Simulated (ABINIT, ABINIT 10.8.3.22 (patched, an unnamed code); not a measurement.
# How the form of the self-energy moves the gap of BeSe (F-43m)

Wanted: the gap of BeSe (F-43m) under several approximations, with cost.

Method: PBE and many-body steps on it, plane waves, in ABINIT 10.8.3.22 (patched build).

The database entry behind the starting cell differs from later determinations by our own check (about 1.3 % short), so it need not match the best structure at ambient conditions.

## Step 1: Set-up

The structure is cubic, space group F-43m (No. 216). The conventional cell has a = 5.070 Å, b = 5.070 Å, c = 5.070 Å, α = 90.00°, β = 90.00°, γ = 90.00°. Nearest to Be lie 4 Se at 2.20 Å. Nearest to Se lie 4 Be at 2.20 Å. Farther neighbours and most contacts between anions are not listed.

As a file:

```cif
data_structure
_symmetry_space_group_name_H-M 'F-43m'
_symmetry_Int_Tables_number 216
_cell_length_a 5.0700
_cell_length_b 5.0700
_cell_length_c 5.0700
_cell_angle_alpha 90.000
_cell_angle_beta 90.000
_cell_angle_gamma 90.000
_cell_volume 130.32
loop_
_atom_site_label
_atom_site_type_symbol
_atom_site_symmetry_multiplicity
_atom_site_Wyckoff_symbol
_atom_site_fract_x
_atom_site_fract_y
_atom_site_fract_z
_atom_site_occupancy
Be1 Be 4 a 0.00000 0.00000 0.00000 1
Se1 Se 4 d 0.25000 0.25000 0.75000 1
```

The cell and positions come from the Crystallography Open Database and are kept as given unless a step says otherwise.

## Step 2: Empty states on the mesh, 4×4×4 mesh, 91 bands

This step: ABINIT 10.8.3.22 (patched build); DFT, PBE, plane waves, norm-conserving pseudopotentials.

The sums over transitions need many empty states on a uniform mesh; this step solves for them.

File run.abi:

```
acell 3*1.0 Angstrom
rprim 
  -0.000000000000 2.535000000000 2.535000000000
  2.535000000000 0.000000000000 2.535000000000
  2.535000000000 2.535000000000 -0.000000000000
ntypat 2
znucl 4 34
natom 2
typat 1 2
xred 
  0.000000000000 0.000000000000 0.000000000000
  0.250000000000 0.250000000000 0.250000000000
pp_dirpath "pseudos"
pseudos "Be.upf, Se.upf"
ecut 39
ngkpt 4 4 4
nshiftk 1
shiftk 0 0 0
kptopt 1
chksymbreak 0
iscf -2
irdden 1
istwfk *1
nband 91
nbdbuf 8
tolwfr 1e-09
nstep 60
prtvol 0
indata_prefix "in"
outdata_prefix "out"
tmpdata_prefix "tmp"
```

On the command line:

```bash
abinit run.abi > log
```

Numbers of over 12 decimals in the logs are rounded to 6 here.

What it wrote:

```text
.Version 10.8.3.22 of ABINIT. v10.8.2 released Aug 2026.

 Symmetries : space group F-4 3 m (#216); Bravais cF (face-center cubic)
[... echo of the input left out ...]
== DATASET  1 ==================================================================
-   mpi_nproc: 1, omp_nthreads: -1 (-1 if OMP is not activated)

--- !DatasetInfo
iteration_state: {dtset: 1, }
dimensions: {natom: 2, nkpt: 8, mband: 91, nsppol: 1, nspinor: 1, nspden: 1, mpw: 2637, }
cutoff_energies: {ecut:  39.0, pawecutdg:  -1.0, }
[...]
3.40778    3.40778    3.43619    3.43619    3.43619    3.61448    3.61448    3.61765
   3.61765    3.61765    3.70967    3.70967    3.70967    3.82216    3.82365    3.82843
   3.82917    3.83013    3.84854
 prteigrs : prtvol=0 or 1, do not print more k-points.

== END DATASET(S) ==============================================================
================================================================================

 -outvars: echo values of variables after computation  --------
            nband          91
             nkpt           8
          spgroup         216
 [... the other variables as echoed above ...]

 Calculation completed.
```

Run time: 47 s. Hardware: 1 MPI rank of Arm Neoverse V1, shared host; peak memory 0.09 GiB.

Numbers from this step:

* gap: 2.536 eV
* k of the valence top: 0, 0, 0
* k of the conduction bottom: 0.5, 0.5, 0
* least direct gap: 4.698 eV
* k points computed: 8
* lowest point of the top converged band, above the valence top: 89.3829 eV

On this mesh the gap is 2.536 eV.

The density comes from a self-consistent run that is not shown.

## Step 3: Screening, 4×4×4 mesh, 40 bands, screening to 114.3 eV

The RPA dielectric matrix is built and inverted for each q.

This step: RPA screening on PBE, plane waves, norm-conserving pseudopotentials.

Edit run.abi of step 2 so:

```diff
@@ -20,10 +20,11 @@
 chksymbreak 0
-iscf -2
-irdden 1
 istwfk *1
-nband 91
-nbdbuf 8
-tolwfr 1e-09
-nstep 60
-prtvol 0
+occopt 1
+irdwfk 1
+optdriver 3
+nband 40
+ecuteps 4.2
+inclvkb 2
+awtr 1
+symchi 1
 indata_prefix "in"
```

On the command line:

```bash
abinit run.abi > log
```

What it wrote:

```text
.Version 10.8.3.22 of ABINIT. v10.8.2 released Aug 2026.

 Symmetries : space group F-4 3 m (#216); Bravais cF (face-center cubic)
[... echo of the input left out ...]
== DATASET  1 ==================================================================
-   mpi_nproc: 1, omp_nthreads: -1 (-1 if OMP is not activated)

--- !DatasetInfo
iteration_state: {dtset: 1, }
dimensions: {natom: 2, nkpt: 8, mband: 40, nsppol: 1, nspinor: 1, nspden: 1, mpw: 2637, }
cutoff_energies: {ecut:  39.0, pawecutdg:  -1.0, }
electrons: {nelect:   2.00000000E+01, charge:   0.00000000E+00, occopt:   1.00000000E+00, tsmear:   1.00000000E-02, }

 SCREENING: Calculation of the susceptibility and dielectric matrices

 Based on a program developped by R.W. Godby, V. Olevano, G. Onida, and L. Reining.
 Incorporated in ABINIT by V. Olevano, G.-M. Rignanese, and M. Torrent.
.Using double precision arithmetic ; gwpc =  8

[... cell and pseudopotentials left out ...]
--------------------------------------------------------------------------------

 ==== K-mesh for the wavefunctions ====
 Number of points in the irreducible wedge :     8
[... list of points left out ...]
 Together with 24 symmetry operations and time-reversal symmetry
 yields    64 points in the full Brillouin Zone.

 ==== Q-mesh for the screening function ====
 Number of points in the irreducible wedge :     8
[... list of points left out ...]
 Together with 24 symmetry operations and time-reversal symmetry
 yields    64 points in the full Brillouin Zone.

 setmesh: FFT mesh size selected  =    25x   25x   25
          total number of points  =        15625

 vcoul_init : cutoff-mode = AUXILIARY_FUNCTION
 q-points for optical limit:   1
     1)      0.000010    0.000020    0.000030

- screening: taking advantage of time-reversal symmetry
- Maximum band index for partially occupied states nbvw = 10
- Remaining bands to be divided among processors   nbcw = 30
- Number of bands treated by each node ~30

 Number of electrons calculated from density =   20.0000; Expected =   20.0000
 average of density, n =  0.090964
 r_s =    1.3794
 omega_plasma =   29.0931 [eV]

 calculating chi0 at frequencies [eV] :
  1    0.000000E+00    0.000000E+00
  2    0.000000E+00    2.909312E+01

--------------------------------------------------------------------------------
  q-point number  1        q = ( 0.000000, 0.000000, 0.000000) [r.l.u.]
--------------------------------------------------------------------------------
[... chi0 elements left out ...]
 For q-point:  0.000010 0.000020 0.000030
  dielectric constant =   6.8958
  dielectric constant without local fields =   7.8753

  Average fulfillment of the sum rule on Im[epsilon] for q-point    1 :     40.19  [%]
[... wings left out ...]
  q-point number  2        q = ( 0.250000, 0.000000, 0.000000) [r.l.u.]
--------------------------------------------------------------------------------
[... chi0 elements left out ...]
  Average fulfillment of the sum rule on Im[epsilon] for q-point    2 :     51.61  [%]

 [... 6 further q-points ...]
```

Run time: 15 s. Hardware: 1 MPI rank; peak memory 0.16 GiB.

Numbers from this step:

```yaml
eps_infinity_with_local_fields_on_this_mesh_along_the_program_s_q_direction: 6.896
the_same_without_local_fields: 7.875
plasma_frequency: 29.09 eV
plane_waves_in_the_screening_matrix: 89
```

Local fields lower ε∞ by 12 %. On a Γ-centred mesh this coarse the value itself is usually too large, while a short band sum pulls it down.

## Step 4: G0W0, Godby-Needs plasmon pole

The self-energy is evaluated for the states that the input lists, and the levels follow from it, in one-shot runs by the linearised quasiparticle equation.

This step: G0W0 on PBE, plane waves, norm-conserving pseudopotentials.

Edit run.abi of step 3 so:

```diff
@@ -23,8 +23,17 @@
 irdwfk 1
-optdriver 3
+optdriver 4
 nband 40
+gwcalctyp 0
+ecutsigx 39
+symsigma 1
+nkptgw 2
+kptgw 
+  0.0000000000 0.0000000000 0.0000000000
+  0.5000000000 0.5000000000 0.0000000000
+bdgw 
+  8 14
+  9 12
 ecuteps 4.2
-inclvkb 2
-awtr 1
-symchi 1
+irdscr 1
+ppmodel 1
 indata_prefix "in"
```

On the command line:

```bash
abinit run.abi > log
```

What it wrote:

```text
.Version 10.8.3.22 of ABINIT. v10.8.2 released Aug 2026.

 Symmetries : space group F-4 3 m (#216); Bravais cF (face-center cubic)
[... echo of the input left out ...]
== DATASET  1 ==================================================================
-   mpi_nproc: 1, omp_nthreads: -1 (-1 if OMP is not activated)

--- !DatasetInfo
iteration_state: {dtset: 1, }
dimensions: {natom: 2, nkpt: 8, mband: 40, nsppol: 1, nspinor: 1, nspden: 1, mpw: 2637, }
cutoff_energies: {ecut:  39.0, pawecutdg:  -1.0, }
electrons: {nelect:   2.00000000E+01, charge:   0.00000000E+00, occopt:   1.00000000E+00, tsmear:   1.00000000E-02, }

 SIGMA: Calculation of the GW corrections

 Based on a program developped by R.W. Godby, V. Olevano, G. Onida, and L. Reining.
 Incorporated in ABINIT by V. Olevano, G.-M. Rignanese, and M. Torrent.
.Using double precision arithmetic ; gwpc =  8

[... cell and pseudopotentials left out ...]
--------------------------------------------------------------------------------

 ==== K-mesh for the wavefunctions ====
 Number of points in the irreducible wedge :     8
[... list of points left out ...]
 Together with 24 symmetry operations and time-reversal symmetry
 yields    64 points in the full Brillouin Zone.

 ==== Q-mesh for screening function ====
 Number of points in the irreducible wedge :     8
[... list of points left out ...]
 Together with 24 symmetry operations and time-reversal symmetry
 yields    64 points in the full Brillouin Zone.

 vcoul_init : cutoff-mode = AUXILIARY_FUNCTION
 q-points for optical limit:   1
     1)      0.000010    0.000020    0.000030
 setmesh: FFT mesh size selected  =    40x   40x   40
          total number of points  =        64000

 Number of electrons calculated from density =   20.0000; Expected =   20.0000
 average of density, n =  0.090964
 r_s =    1.3794
 omega_plasma =   29.0931 [eV]

 === KS Band Gaps ===
  >>>> For spin  1
   Minimum direct gap =   4.6980 [eV], located at k-point      :   0.0000  0.0000  0.0000
   Fundamental gap    =   2.5364 [eV], Top of valence bands at :   0.0000  0.0000  0.0000
                                       Bottom of conduction at :   0.5000  0.5000  0.0000
 SIGMA fundamental parameters:
 PLASMON POLE MODEL  1
 number of plane-waves for SigmaX                 2637
 number of plane-waves for SigmaC and W             89
 number of plane-waves for wavefunctions          2637
 number of bands                                    40
 number of independent spin polarizations            1
 number of spinorial components                      1
 number of k-points in IBZ                           8
 number of q-points in IBZ                           8
 number of symmetry operations                      24
 number of k-points in BZ                           64
 number of q-points in BZ                           64
 number of frequencies for dSigma/dE                 9
 frequency step for dSigma/dE [eV]                0.25
 number of omega for Sigma on real axis              0
 max omega for Sigma on real axis  [eV]           0.00
 zcut for avoiding poles [eV]                     0.10

 EPSILON^-1 parameters (SCR file):
 dimension of the eps^-1 matrix on file             89
 dimension of the eps^-1 matrix used                89
 number of plane-waves for wavefunctions          2637
 number of bands                                    40
 number of q-points in IBZ                           8
 number of frequencies                               2
 number of real frequencies                          1
 number of imag frequencies                          1

 matrix elements of self-energy operator (all in [eV])

 Perturbative Calculation

--- !SelfEnergy_ee
iteration_state: {dtset: 1, }
kpoint     : [   0.000,    0.000,    0.000, ]
spin       : 1
KS_gap     :    4.698
QP_gap     :    6.422
Delta_QP_KS:    1.724
data: !SigmaeeData |
     Band     E0 <VxcDFT>   SigX SigC(E0)      Z dSigC/dE  Sig(E)    E-E0       E
        8   4.095 -14.348 -18.023   2.201   0.813  -0.230 -15.546  -1.199   2.896
        9   4.095 -14.348 -18.023   2.201   0.813  -0.230 -15.546  -1.199   2.896
       10   4.095 -14.348 -18.023   2.201   0.813  -0.230 -15.546  -1.199   2.896
       11   8.793 -12.390  -7.761  -3.988   0.820  -0.219 -11.864   0.526   9.318
       12   9.119 -10.924  -5.780  -3.957   0.817  -0.224  -9.954   0.969  10.088
       13   9.119 -10.924  -5.780  -3.957   0.817  -0.224  -9.954   0.969  10.088
       14   9.119 -10.924  -5.780  -3.957   0.817  -0.224  -9.954   0.969  10.088

--- !SelfEnergy_ee
iteration_state: {dtset: 1, }
kpoint     : [   0.500,    0.500,    0.000, ]
spin       : 1
KS_gap     :    5.347
QP_gap     :    7.062
Delta_QP_KS:    1.715
data: !SigmaeeData |
     Band     E0 <VxcDFT>   SigX SigC(E0)      Z dSigC/dE  Sig(E)    E-E0       E
        9   1.285 -12.815 -17.053   2.689   0.799  -0.251 -14.053  -1.238   0.047
       10   1.285 -12.815 -17.053   2.689   0.799  -0.251 -14.053  -1.238   0.047
       11   6.631  -9.438  -5.262  -3.601   0.829  -0.206  -8.961   0.477   7.108
       12   8.295 -10.266  -5.601  -3.736   0.824  -0.213  -9.500   0.766   9.061

== END DATASET(S) ==============================================================
================================================================================

 -outvars: echo values of variables after computation  --------
           etotal      0.0000000000E+00
            nband          40
             nkpt           8
          spgroup         216
 [... the other variables as echoed above ...]

 Calculation completed.
```

Elapsed: 5.1 s, on 1 MPI rank; peak memory 0.18 GiB.

Numbers from this step:

```
G0W0 gap on the points computed              : 4.212 eV
starting gap on the mesh                     : 2.536 eV
k of the valence top                         : 0, 0, 0
k of the conduction bottom                   : 0.5, 0.5, 0
Z at the valence top                         : 0.813
Z at the conduction bottom                   : 0.829
least direct G0W0 gap on the computed points : 6.422 eV
```

The gap on the mesh goes from 2.54 eV to 4.21 eV, a correction of +1.68 eV.

## Step 5: G0W0, Hybertsen-Louie plasmon pole

Edit run.abi of step 4 so:

```diff
@@ -37,3 +37,3 @@
 irdscr 1
-ppmodel 1
+ppmodel 2
 indata_prefix "in"
```

On the command line:

```bash
abinit run.abi > log
```

What it wrote:

```text
.Version 10.8.3.22 of ABINIT. v10.8.2 released Aug 2026.

 Symmetries : space group F-4 3 m (#216); Bravais cF (face-center cubic)
[... echo of the input left out ...]
== DATASET  1 ==================================================================
-   mpi_nproc: 1, omp_nthreads: -1 (-1 if OMP is not activated)

--- !DatasetInfo
iteration_state: {dtset: 1, }
dimensions: {natom: 2, nkpt: 8, mband: 40, nsppol: 1, nspinor: 1, nspden: 1, mpw: 2637, }
cutoff_energies: {ecut:  39.0, pawecutdg:  -1.0, }
electrons: {nelect:   2.00000000E+01, charge:   0.00000000E+00, occopt:   1.00000000E+00, tsmear:   1.00000000E-02, }

 SIGMA: Calculation of the GW corrections

 Based on a program developped by R.W. Godby, V. Olevano, G. Onida, and L. Reining.
 Incorporated in ABINIT by V. Olevano, G.-M. Rignanese, and M. Torrent.
.Using double precision arithmetic ; gwpc =  8

[... cell and pseudopotentials left out ...]
--------------------------------------------------------------------------------

 ==== K-mesh for the wavefunctions ====
 Number of points in the irreducible wedge :     8
[... list of points left out ...]
 Together with 24 symmetry operations and time-reversal symmetry
 yields    64 points in the full Brillouin Zone.

 ==== Q-mesh for screening function ====
 Number of points in the irreducible wedge :     8
[... list of points left out ...]
 Together with 24 symmetry operations and time-reversal symmetry
 yields    64 points in the full Brillouin Zone.

 vcoul_init : cutoff-mode = AUXILIARY_FUNCTION
 q-points for optical limit:   1
     1)      0.000010    0.000020    0.000030
 setmesh: FFT mesh size selected  =    40x   40x   40
          total number of points  =        64000

 Number of electrons calculated from density =   20.0000; Expected =   20.0000
[...]
number of omega for Sigma on real axis              0
 max omega for Sigma on real axis  [eV]           0.00
 zcut for avoiding poles [eV]                     0.10

 EPSILON^-1 parameters (SCR file):
 dimension of the eps^-1 matrix on file             89
 dimension of the eps^-1 matrix used                89
 number of plane-waves for wavefunctions          2637
 number of bands                                    40
 number of q-points in IBZ                           8
 number of frequencies                               2
 number of real frequencies                          1
 number of imag frequencies                          1

 matrix elements of self-energy operator (all in [eV])

 Perturbative Calculation

--- !SelfEnergy_ee
iteration_state: {dtset: 1, }
kpoint     : [   0.000,    0.000,    0.000, ]
spin       : 1
KS_gap     :    4.698
QP_gap     :    6.405
Delta_QP_KS:    1.707
data: !SigmaeeData |
     Band     E0 <VxcDFT>   SigX SigC(E0)      Z dSigC/dE  Sig(E)    E-E0       E
        8   4.095 -14.348 -18.023   2.032   0.869  -0.151 -15.775  -1.427   2.667
        9   4.095 -14.348 -18.023   2.032   0.869  -0.151 -15.775  -1.427   2.667
       10   4.095 -14.348 -18.023   2.032   0.869  -0.151 -15.775  -1.427   2.667
[...]
--- !SelfEnergy_ee
iteration_state: {dtset: 1, }
kpoint     : [   0.500,    0.500,    0.000, ]
spin       : 1
KS_gap     :    5.347
QP_gap     :    7.165
Delta_QP_KS:    1.819
data: !SigmaeeData |
     Band     E0 <VxcDFT>   SigX SigC(E0)      Z dSigC/dE  Sig(E)    E-E0       E
[...]
11   6.631  -9.438  -5.262  -3.934   0.877  -0.140  -9.226   0.213   6.844
       12   8.295 -10.266  -5.601  -4.038   0.874  -0.144  -9.718   0.549   8.843

== END DATASET(S) ==============================================================
================================================================================

 -outvars: echo values of variables after computation  --------
           etotal      0.0000000000E+00
            nband          40
             nkpt           8
          spgroup         216
 [... the other variables as echoed above ...]

 Calculation completed.
```

The job ended after 5.4 s (1 MPI rank; peak memory 0.18 GiB).

This step gave:

* G0W0 gap on the points computed: 4.177 eV
* starting gap on the mesh: 2.536 eV
* k of the valence top: 0, 0, 0
* k of the conduction bottom: 0.5, 0.5, 0
* Z at the valence top: 0.869
* Z at the conduction bottom: 0.877
* least direct G0W0 gap on the computed points: 6.405 eV

Against G0W0 in ABINIT (4×4×4 mesh, 40 bands, screening to 114.3 eV, Godby-Needs plasmon pole), the gap moves by −0.035 eV.

## Step 6: G0W0, von der Linden-Horsch plasmon pole

Edit run.abi of step 5 so:

```diff
@@ -37,3 +37,3 @@
 irdscr 1
-ppmodel 2
+ppmodel 3
 indata_prefix "in"
```

On the command line:

```bash
abinit run.abi > log
```

What it wrote:

```text
.Version 10.8.3.22 of ABINIT. v10.8.2 released Aug 2026.

 Symmetries : space group F-4 3 m (#216); Bravais cF (face-center cubic)
[... echo of the input left out ...]
== DATASET  1 ==================================================================
-   mpi_nproc: 1, omp_nthreads: -1 (-1 if OMP is not activated)

--- !DatasetInfo
iteration_state: {dtset: 1, }
dimensions: {natom: 2, nkpt: 8, mband: 40, nsppol: 1, nspinor: 1, nspden: 1, mpw: 2637, }
cutoff_energies: {ecut:  39.0, pawecutdg:  -1.0, }
[...]
Band     E0 <VxcDFT>   SigX SigC(E0)      Z dSigC/dE  Sig(E)    E-E0       E
[...]
11   6.631  -9.438  -5.262  -4.029   0.888  -0.126  -9.307   0.131   6.763
       12   8.295 -10.266  -5.601  -4.110   0.885  -0.130  -9.774   0.492   8.786

== END DATASET(S) ==============================================================
================================================================================

 -outvars: echo values of variables after computation  --------
           etotal      0.0000000000E+00
            nband          40
             nkpt           8
          spgroup         216
 [... the other variables as echoed above ...]

 Calculation completed.
```

It took 3.9 s on 1 MPI rank; peak memory 0.18 GiB.

This step gave:

```yaml
g0w0_gap_on_the_points_computed: 4.194 eV
starting_gap_on_the_mesh: 2.536 eV
k_of_the_valence_top: 0, 0, 0
k_of_the_conduction_bottom: 0.5, 0.5, 0
least_direct_g0w0_gap_on_the_computed_points: 6.534 eV
```

Against G0W0 in ABINIT (4×4×4 mesh, 40 bands, screening to 114.3 eV, Godby-Needs plasmon pole), the gap moves by −0.018 eV.

(Continued in part 2 of 2.)

[Paths, hosts, dates, memory and timing lines, banners, echoed tables and standing remarks are left out of the program output.]

[Logs are printed without paths, hosts, clocks, repeated set-up lines and the standing remarks that a program may print on its own settings, such as how far it seeks lower states.]

[Runs of the session that timed out or met a known fault of the program may be left out.]

[Hosts, paths, dates, database ids (printed as entryN), source tags and the programs' standing remarks are cut or masked in the printed files.]

[G0W0 gaps are taken among the corrected bands and points alone; a level outside them can change the order at an edge.]

[Where the unnamed code stands beside ABINIT at settings called matched, ABINIT's density can come from a denser mesh and the files from another edition; pairs whose starting gaps differed by over 0.03 eV were left out, so agreement reads better than it is.]
